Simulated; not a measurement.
## Do the potentials matter for GW? SiO2 (Stishovite) at Γ

Aim: G0W0 levels of SiO2 (Stishovite) at Γ with PAW set soft_1, hard PAW, norm-conserving and all-electron data.

Program: an electronic-structure code. Level of theory: G0W0 on PBE, plane waves, several kinds of atomic data. Results are calculated unless marked as measured.

### 1. The starting structure

It takes space group P4_2/mnm (No. 136, tetragonal). Conventional cell: a = 4.177 Å, b = 4.177 Å, c = 2.665 Å, α = 90.00°, β = 90.00°, γ = 90.00°. Nearest to Si lie 6 O at 1.76 to 1.81 Å. Nearest to O lie 3 Si at 1.76 to 1.81 Å. Farther neighbours and most contacts between anions are not listed.

Coordinates:

```cif
data_structure
_symmetry_space_group_name_H-M 'P4_2/mnm'
_symmetry_Int_Tables_number 136
_cell_length_a 4.1773
_cell_length_b 4.1773
_cell_length_c 2.6652
_cell_angle_alpha 90.000
_cell_angle_beta 90.000
_cell_angle_gamma 90.000
_cell_volume 46.51
loop_
_atom_site_label
_atom_site_type_symbol
_atom_site_symmetry_multiplicity
_atom_site_Wyckoff_symbol
_atom_site_fract_x
_atom_site_fract_y
_atom_site_fract_z
_atom_site_occupancy
Si1 Si 2 a 0.00000 0.00000 0.00000 1
O1 O 4 f 0.30590 0.30590 0.00000 1
```

The cell and positions come from the Crystallography Open Database and are kept as given unless a step says otherwise.

### 2. PAW set soft_1 data

Now the one-shot GW correction: screening in the RPA, then the self-energy of the levels asked for. This step takes PAW set soft_1 files.

This step: G0W0 on PBE, plane waves, PAW; PAW set soft_1.

The input, input.yaml:

```yaml
crystal:
  lattice:
    - [4.1773, 0.0, 0.0]
    - [0.0, 4.1773, 0.0]
    - [0.0, 0.0, 2.6652]
  atoms:
    - { symbol: Si, position: [0.0, 0.0, 0.0] }
    - { symbol: Si, position: [0.5, 0.5, 0.5] }
    - { symbol: O, position: [0.3059, 0.3059, 0.0] }
    - { symbol: O, position: [0.1941, 0.8059, 0.5] }
    - { symbol: O, position: [0.6941, 0.6941, 0.0] }
    - { symbol: O, position: [0.8059, 0.1941, 0.5] }
kpoints:
  mp_grid: { grid: [2, 2, 4] }
hamiltonian:
  xc: pbe
  pseudopotentials: { kind: paw, paw: { folder: soft_1 } }
scf:
  occupations: { method: fixed }
gw:
  n_empty_bands: 194
  ecut_chi: 150.0
  qp_bands: [v6, c3]
  qp_kpoints: [[0, 0, 0]]
  screening: { model: contour_deformation }
```

The run is started by

```console
> dft run input.yaml --threads 3 --pin off --max-ram 92160MiB --backend cuda --events-out ev --progress --plain --runs-dir out --devices 1 --max-vram 13GiB
```

Numbers of over 12 decimals in the logs are rounded to 6 here.

What it wrote:

```text
GPUs: using 1 of 1 available (devices: 1).
Engine: dft, x86_64-unknown-linux-gnu
Pseudopotentials: kind: paw
Pseudopotential: Si, paw, valence charge 4, recommended cutoff 420 eV (normal), soft_1/Si.paw
Pseudopotential: O, paw, valence charge 6, recommended cutoff 420 eV (normal), soft_1/O.paw
Functional definition: PBE
  parameter kappa = 0.804
  parameter beta = 0.066725
  exchange = pbe_x(kappa = kappa, mu = beta*pi^2/3)
  correlation = pbe_c(beta = beta)
device memory: the entry about to start is reckoned to put 0.5 GiB on a device that reports 59.5 GiB free (of which the cap on the GPU budget leaves the run 13.0 GiB)
GPU FFT provider: cuFFT
GPU libraries: cuBLAS 13.8.2, cuFFT 12.4.0, cuSOLVER 12.3.4
Crystal: 6 atoms, lattice volume = 46.507 Å³
Basis set: ecut = 420 eV, 913 PW (Γ)
Bands: 22, of which v1, the nominal top of the filled ones, is band 16 counted from 1 (15 counted from 0)
Symmetry: 16 space group operations
Space group: P42/mnm (ITA 136), of the structure as read, at distance tolerance 3.6e-5 Å
k-points: 9 of 16
Non-local potential: Si, projectors of the file, l = 0: 2, l = 1: 2, l = 2: 1
Non-local potential: O, projectors of the file, l = 0: 2, l = 1: 2, l = 2: 1
PAW form: soft (Blöchl's): semilocal exchange-correlation on the pseudo side does not see the compensation charge
PAW one-centre angular grid: Si, 110 points (default); XC on 64 Gauss nodes
PAW one-centre angular grid: O, 110 points (default); XC on 64 Gauss nodes
Initial density: superposition of atomic densities (chi_scale 0.1, normalization cell, long waves kept (reshape's long-wave potential 0.00 eV rms))
Initial wavefunctions: pseudopotential atomic-orbital guess
GPU buffer pool allocated for 16200 grid points (all kernels)
GPU transforms: local potential and band sums: pruned to the plane-wave sphere, on 27×27×18
Functional: x = pbe(κ = 0.804, μ = 0.219515), c = pbe(β = 0.066725)
SCF iter   1: F=—  HF=-3549.206278 eV  |F-HF|=—  |Δ(HF+E_count)|=         —  Δρ=1.50e-1  dr2=8.38e0  ethr=3.10e-3  ⟨swp⟩=4.2  Hψ=895  notcnv=0  defer=35
preconditioner: auto → none  [insulator: Δε(μ)=6.760 eV  Ē_g=19.684 eV  n_scr=10 (ndim 8)  ℏωp=30.8 eV  f_vac=0.000  ε∞_Penn≈3.4]
SCF iter   2: F=—  HF=-3547.061256 eV  |F-HF|=—  |Δ(HF+E_count)|=    2.15e0  Δρ=6.49e-2  dr2=7.08e-1  ethr=3.10e-3  ⟨swp⟩=3.6  Hψ=525  notcnv=0  defer=29
SCF iter   3: F=—  HF=-3546.925099 eV  |F-HF|=—  |Δ(HF+E_count)|=   1.36e-1  Δρ=2.39e-2  dr2=9.14e-2  ethr=2.21e-3  ⟨swp⟩=2.6  Hψ=377  notcnv=0  defer=36
SCF iter   4: F=—  HF=-3546.957117 eV  |F-HF|=—  |Δ(HF+E_count)|=   3.20e-2  Δρ=1.79e-3  dr2=9.73e-4  ethr=2.86e-4  ⟨swp⟩=2.1  Hψ=225  notcnv=0  defer=36
SCF iter   5: F=—  HF=-3546.957419 eV  |F-HF|=—  |Δ(HF+E_count)|=   3.01e-4  Δρ=3.16e-4  dr2=1.66e-5  ethr=3.04e-6  ⟨swp⟩=2.1  Hψ=340  notcnv=0  defer=36
SCF iter   6: F=—  HF=-3546.957432 eV  |F-HF|=—  |Δ(HF+E_count)|=   1.37e-5  Δρ=7.23e-5  dr2=1.05e-6  ethr=5.20e-8  ⟨swp⟩=2.0  Hψ=342  notcnv=0  defer=12
SCF iter   7: F=-3546.957432 eV  HF=-3546.957432 eV  |F-HF|=1.76e-9  |Δ(HF+E_count)|=   1.65e-7  Δρ=6.98e-6  dr2=9.66e-9  ethr=3.13e-10  ⟨swp⟩=9.3  Hψ=878  notcnv=0
SCF 1 converged in 7 iterations: F = -3546.957432 eV  dr2 = 9.66e-9
[...]
device memory: the entry about to start is reckoned to put 0.6 GiB on a device that reports 59.5 GiB free (of which the cap on the GPU budget leaves the run 13.0 GiB)
NSCF: frozen V_eff on 9 k-points, pencils in batches of 32, up to order 88
[...]
device memory: the entry about to start is reckoned to put 2.3 GiB on a device that reports 59.5 GiB free (of which the cap on the GPU budget leaves the run 13.0 GiB)
NSCF: frozen V_eff on 9 k-points
G₀W₀ screening: q 1/9
[... further progress lines ...]
SCF converged after 7 iterations
Free energy (F): -3546.957432 eV
Harris-Foulkes:  -3546.957432 eV  (|F-HF|=1.76e-9)
Internal energy: -3546.957432 eV  (E = F + TS)
E sigma→0 (E₀):  -3546.957432 eV
Fermi energy:    10.575642 eV
--- Per-component energies (eV) ---
  E_band       = 65.876275
  E_kinetic    = 789.093246
  E_local      = -1203.048430  (includes V_loc(G=0)·N_el)
  E_nonlocal   = 250.289201
  E_hartree    = 441.372797
  E_xc         = -405.732800
  E_vxc        = -470.476535  (∫ρ·V_xc dr)
  E_paw        = -1678.744070  (= ΣΔE_a)
  E_vpaw       = -182.732475  (= ΣTr[D̂ρ^β])
  E_aug_tail   = 0.003177  (compensation charges beyond the density's cutoff)
  E_ewald      = -1740.190554
  E_smearing   = -0.000000  (= −TS)
  E_closure    = -0.000000  (closes the sum)
  Σ components = -3546.957432   (vs F -3546.957432, Δ=0.00e0)
--- Band table (eV; the first three rows and the last of 9) ---
  k-point 0: bands = [... 12 lower, 8.0680, 9.6906, 9.6906, 10.5756, 16.2152, 17.3242, 19.1154, 19.1154, ... 2 higher]
  k-point 1: bands = [... 12 lower, 6.1731, 9.0597, 9.0597, 9.7835, 18.0983, 20.4741, 20.8095, 21.8781, ... 2 higher]
  k-point 2: bands = [... 12 lower, 7.4975, 7.4975, 7.8934, 7.8934, 19.7148, 19.7148, 23.2450, 23.2450, ... 2 higher]
  k-point 8: bands = [... 12 lower, 8.8128, 8.8128, 9.0148, 9.0148, 17.7942, 17.7942, 21.6261, 21.6261, ... 2 higher]
--- G₀W₀: contour deformation, 6 samples at zero and on the imaginary axis and 1 off it, 16 q-points, 194 empty bands' worth ---
  eigenvalues of the whole cell's RPA ε∞ on this k-mesh (on a slab, of 1 + 4πα/V) = 3.2869, 3.2869, 3.4833; static W/v taken at q = 0 is 0.299861
  bands read: the sum over 210 bands ends inside a degenerate multiplet in 1 slot, whose members it reads at an even weight; the widest, k=1: bands 210 to 211 (counted from 1) at 1/2 each
    ik  band        ε_KS         Σx   Σc(E_QP)       V_xc       Z   E_QP_lin       E_QP  E_QP is
     0    11      7.4484   -26.7311     4.2852   -21.0094  0.8143     5.9991     6.0119  root
     0    12      7.4484   -26.7311     4.2852   -21.0094  0.8143     5.9991     6.0119  root
     0    13      8.0680   -27.1497     4.1289   -21.6496  0.8172     6.6859     6.6968  root
     0    14      9.6906   -27.8988     4.5400   -22.0658  0.8125     8.3874     8.3975  root
     0    15      9.6906   -27.8988     4.5400   -22.0658  0.8125     8.3874     8.3975  root
     0    16     10.5756   -28.3442     4.7866   -22.2768  0.8103     9.2848     9.2949  root
     0    17     16.2152   -13.6986    -4.5525   -19.8469  0.8427    17.8227    17.8110  root
     0    18     17.3242    -7.7119    -4.6547   -13.5995  0.8594    18.5640    18.5571  root
     0    19     19.1154    -9.1971    -4.8545   -15.4068  0.8511    20.4798    20.4706  root
```

Elapsed: 10 s, on 1 × NVIDIA H100 80GB HBM3 (shared by 6 runs) with 3 threads of AMD EPYC 7R13 (Zen 3), shared host; peak memory 1 GiB.

This step gave:

- bands summed: 210
- RPA ε∞ on this mesh (eigenvalues): 3.287, 3.287, 3.483
- plane waves in the screening matrix: 189
- q-points in the mesh: 16
- least direct G0W0 gap on the computed points: 8.516 eV

### 3. Hard PAW data

This step: G0W0 on PBE, plane waves, PAW.

input.yaml, as its differences from that of step 2:

```diff
@@ -16,3 +16,3 @@
   xc: pbe
-  pseudopotentials: { kind: paw, paw: { folder: soft_1 } }
+  pseudopotentials: { kind: paw, source: dft }
 scf:
```

What it wrote:

```text
GPUs: using 1 of 1 available (devices: 1).
[...]
GPU FFT provider: cuFFT
GPU libraries: cuBLAS 13.8.2, cuFFT 12.4.0, cuSOLVER 12.3.4
Crystal: 6 atoms, lattice volume = 46.507 Å³
Basis set: ecut = 930 eV, 3025 PW (Γ)
Bands: 22, of which v1, the nominal top of the filled ones, is band 16 counted from 1 (15 counted from 0)
Symmetry: 16 space group operations
[...]
k-points: 9 of 16
[...]
GPU buffer pool allocated for 69120 grid points (all kernels)
[...]
SCF iter   1: F=—  HF=-3549.160876 eV  |F-HF|=—  |Δ(HF+E_count)|=         —  Δρ=1.52e-1  dr2=8.48e0  ethr=3.10e-3  ⟨swp⟩=5.0  Hψ=972  notcnv=0  defer=35
[...]
SCF iter   7: F=-3546.762189 eV  HF=-3546.762189 eV  |F-HF|=4.97e-9  |Δ(HF+E_count)|=   2.08e-8  Δρ=9.92e-6  dr2=2.73e-8  ethr=3.13e-10  ⟨swp⟩=11.3  Hψ=1067  notcnv=0
SCF 1 converged in 7 iterations: F = -3546.762189 eV  dr2 = 2.73e-8
[...]
NSCF: frozen V_eff on 9 k-points, pencils in batches of 32, up to order 88
[...]
NSCF: frozen V_eff on 9 k-points
G₀W₀ screening: q 1/9
[... further progress lines ...]
SCF converged after 7 iterations
Free energy (F): -3546.762189 eV
[...]
Internal energy: -3546.762189 eV  (E = F + TS)
E sigma→0 (E₀):  -3546.762189 eV
Fermi energy:    10.603141 eV
[...]
--- Band table (eV; the first three rows and the last of 9) ---
  k-point 0: bands = [... 12 lower, 8.0964, 9.7216, 9.7216, 10.6031, 16.2259, 17.3331, 19.1286, 19.1286, ... 2 higher]
  k-point 1: bands = [... 12 lower, 6.1988, 9.0889, 9.0889, 9.8112, 18.0997, 20.4859, 20.8256, 21.8997, ... 2 higher]
  k-point 2: bands = [... 12 lower, 7.5252, 7.5252, 7.9211, 7.9211, 19.7125, 19.7125, 23.2708, 23.2708, ... 2 higher]
  k-point 8: bands = [... 12 lower, 8.8414, 8.8414, 9.0442, 9.0442, 17.7916, 17.7916, 21.6461, 21.6461, ... 2 higher]
[...]
0    11      7.4758   -26.6599     4.2445   -20.9773  0.8139     6.0249     6.0378  root
     0    12      7.4758   -26.6599     4.2445   -20.9773  0.8139     6.0249     6.0378  root
     0    13      8.0964   -27.1619     4.0921   -21.6538  0.8169     6.6688     6.6805  root
     0    14      9.7216   -27.8991     4.5024   -22.0633  0.8123     8.3775     8.3882  root
     0    15      9.7216   -27.8991     4.5024   -22.0633  0.8123     8.3775     8.3882  root
     0    16     10.6031   -28.3399     4.7482   -22.2698  0.8100     9.2705     9.2812  root
     0    17     16.2259   -13.6843    -4.5584   -19.8422  0.8425    17.8372    17.8254  root
     0    18     17.3331    -7.5241    -4.6900   -13.5214  0.8590    18.6482    18.6404  root
     0    19     19.1286    -9.1519    -4.8717   -15.3655  0.8508    20.4795    20.4704  root
```

It took 11 s on 1 × NVIDIA H100 80GB HBM3 (shared by 6 runs) with 3 threads; peak memory 1.1 GiB; 6.5 s of CPU time.

This step gave:

```
bands summed                                 : 210
RPA ε∞ on this mesh (eigenvalues)            : 3.287, 3.287, 3.482
plane waves in the screening matrix          : 189
q-points in the mesh                         : 16
least direct G0W0 gap on the computed points : 8.544 eV
```

### 4. Norm-conserving data

This step: G0W0 on PBE, plane waves, norm-conserving pseudopotentials.

input.yaml, as its differences from that of step 3:

```diff
@@ -16,3 +16,3 @@
   xc: pbe
-  pseudopotentials: { kind: paw, source: dft }
+  pseudopotentials: { kind: nc }
 scf:
```

What it wrote:

```text
GPUs: using 1 of 1 available (devices: 1).
[...]
GPU FFT provider: cuFFT
GPU libraries: cuBLAS 13.8.2, cuFFT 12.4.0, cuSOLVER 12.3.4
Crystal: 6 atoms, lattice volume = 46.507 Å³
Basis set: ecut = 1240 eV, 4587 PW (Γ)
Bands: 22, of which v1, the nominal top of the filled ones, is band 16 counted from 1 (15 counted from 0)
Symmetry: 16 space group operations
[...]
k-points: 9 of 16
[...]
0    14      9.7201   -27.9205     4.5139   -22.0714  0.8124     8.3742     8.3850  root
     0    15      9.7201   -27.9205     4.5139   -22.0714  0.8124     8.3742     8.3850  root
     0    16     10.6063   -28.3540     4.7559   -22.2738  0.8102     9.2712     9.2819  root
     0    17     16.2654   -13.6863    -4.5540   -19.8529  0.8428    17.8899    17.8779  root
     0    18     17.3304    -7.6738    -4.6632   -13.5767  0.8596    18.5770    18.5700  root
     0    19     19.1521    -9.1872    -4.8556   -15.3990  0.8512    20.5175    20.5083  root
[key lines of the parts left out:]
SCF converged after 7 iterations
Free energy (F): -2092.797120 eV
Fermi energy:    10.606254 eV
```

Elapsed: 6.9 s, on 1 × NVIDIA H100 80GB HBM3 (shared by 6 runs) with 3 threads; peak memory 1.1 GiB; 8.2 s of CPU time.

Numbers from this step:

```yaml
bands_summed: 210
rpa_eps_infinity_on_this_mesh_eigenvalues: 3.280, 3.280, 3.476
plane_waves_in_the_screening_matrix: 189
least_direct_g0w0_gap_on_the_computed_points: 8.596 eV
```

### 5. All-electron data

This step: G0W0 on PBE, plane waves, all-electron datasets made for the crystal.

input.yaml, as its differences from that of step 4:

```diff
@@ -16,3 +16,3 @@
   xc: pbe
-  pseudopotentials: { kind: nc }
+  pseudopotentials: { kind: all_electron }
 scf:
```

What it wrote:

```text
GPUs: using 1 of 1 available (devices: 1).
[...]
GPU FFT provider: cuFFT
GPU libraries: cuBLAS 13.8.2, cuFFT 12.4.0, cuSOLVER 12.3.4
Crystal: 6 atoms, lattice volume = 46.507 Å³
Basis set: ecut = 2640 eV, 14355 PW (Γ), exchange–correlation on 144×144×90 points (8 copies of the dense FFT grid, shifted against one another)
Bands: 36, of which v1, the nominal top of the filled ones, is band 30 counted from 1 (29 counted from 0)
[...]
0    28     11.1949   -27.8981     4.5082   -22.0622  0.8133     9.8566     9.8671  root
     0    29     11.1949   -27.8981     4.5082   -22.0622  0.8133     9.8566     9.8671  root
     0    30     12.0752   -28.3349     4.7535   -22.2648  0.8110    10.7481    10.7586  root
     0    31     17.7222   -13.6317    -4.6749   -19.7904  0.8438    19.2159    19.2060  root
     0    32     18.8058    -7.6446    -4.7662   -13.5392  0.8604    19.9398    19.9341  root
     0    33     20.6149    -9.1372    -4.9219   -15.3427  0.8523    21.9066    21.8985  root
[key lines of the parts left out:]
SCF converged after 8 iterations
Free energy (F): -23983.621215 eV
Fermi energy:    12.075158 eV
```

Wall time 18 s (1 × NVIDIA H100 80GB HBM3 (shared by 6 runs) with 3 threads); peak memory 1.8 GiB.

This step gave:

```
bands summed                                 : 224
RPA ε∞ on this mesh (eigenvalues)            : 3.310, 3.310, 3.515
plane waves in the screening matrix          : 189
least direct G0W0 gap on the computed points : 8.447 eV
```

### 6. The levels at Γ

PBE levels at Γ, in eV from the top filled level at Γ, which need not be the valence top:

```tsv
band	PAW set soft_1	hard PAW	norm-conserving	all-electron
v6	-3.127	-3.127	-3.143	-3.131
v5	-3.127	-3.127	-3.143	-3.131
v4	-2.508	-2.507	-2.511	-2.501
v3	-0.885	-0.881	-0.886	-0.880
v2	-0.885	-0.881	-0.886	-0.880
v1	0.000	0.000	0.000	0.000
c1	5.640	5.623	5.659	5.647
c2	6.749	6.730	6.724	6.731
c3	8.540	8.525	8.546	8.540
```

G0W0 levels at Γ, in eV from the top filled level at Γ, which need not be the valence top:

```tsv
band	PAW set soft_1	hard PAW	norm-conserving	all-electron
v6	-3.283	-3.243	-3.294	-3.287
v5	-3.283	-3.243	-3.294	-3.287
v4	-2.598	-2.601	-2.595	-2.590
v3	-0.897	-0.893	-0.897	-0.891
v2	-0.897	-0.893	-0.897	-0.891
v1	0.000	0.000	0.000	0.000
c1	8.516	8.544	8.596	8.447
c2	9.262	9.359	9.288	9.176
c3	11.176	11.189	11.226	11.140
```

Times are wall times on 1 × NVIDIA H100 80GB HBM3 (shared by 6 runs) with 3 threads of AMD EPYC 7R13 (Zen 3), shared host, good to a factor of about two.

```tsv
data	cutoff (eV)	plane waves	electrons	time	host memory (GiB)
PAW set soft_1	420	913	32.0	10 s	1.0
hard PAW	930	3025	32.0	11 s	1.1
norm-conserving	1240	4587	32.0	6.9 s	1.1
all-electron	2640	14355	60.0	18 s	1.8
```

### 7. Results

```yaml
paw_set_soft_1: direct gap at Γ 8.52 eV (start 5.64 eV)
hard_paw: direct gap at Γ 8.54 eV (start 5.62 eV)
norm_conserving: direct gap at Γ 8.60 eV (start 5.66 eV)
all_electron: direct gap at Γ 8.45 eV (start 5.65 eV)
settings: 2×2×4 mesh, 194 empty bands, screening to 150 eV
```

Against the all-electron run, the direct G0W0 gap at Γ differs by +0.07 eV (PAW set soft_1), +0.10 eV (hard PAW) and +0.15 eV (norm-conserving), and the starting gap by −0.01, −0.02 and +0.01 eV. The largest difference in any level is +0.18 eV, for c2 on hard PAW data. All runs share mesh, empty bands and screening cutoff, which are modest; harder data converge more slowly in bands, so part of the differences is basis error.

[Paths, hosts, dates, memory and timing lines, banners, echoed tables and standing remarks are left out of the program output.]

[Logs are printed without paths, hosts, clocks, repeated set-up lines and the standing remarks that a program may print on its own settings, such as how far it seeks lower states.]

[Runs of the session that timed out or met a known fault of the program may be left out.]

[Cells called generated may have been cut or substituted from an entry of the Crystallography Open Database or the Materials Project.]

[Hosts, paths, dates, database ids (printed as entryN), source tags and the programs' standing remarks are cut or masked in the printed files.]
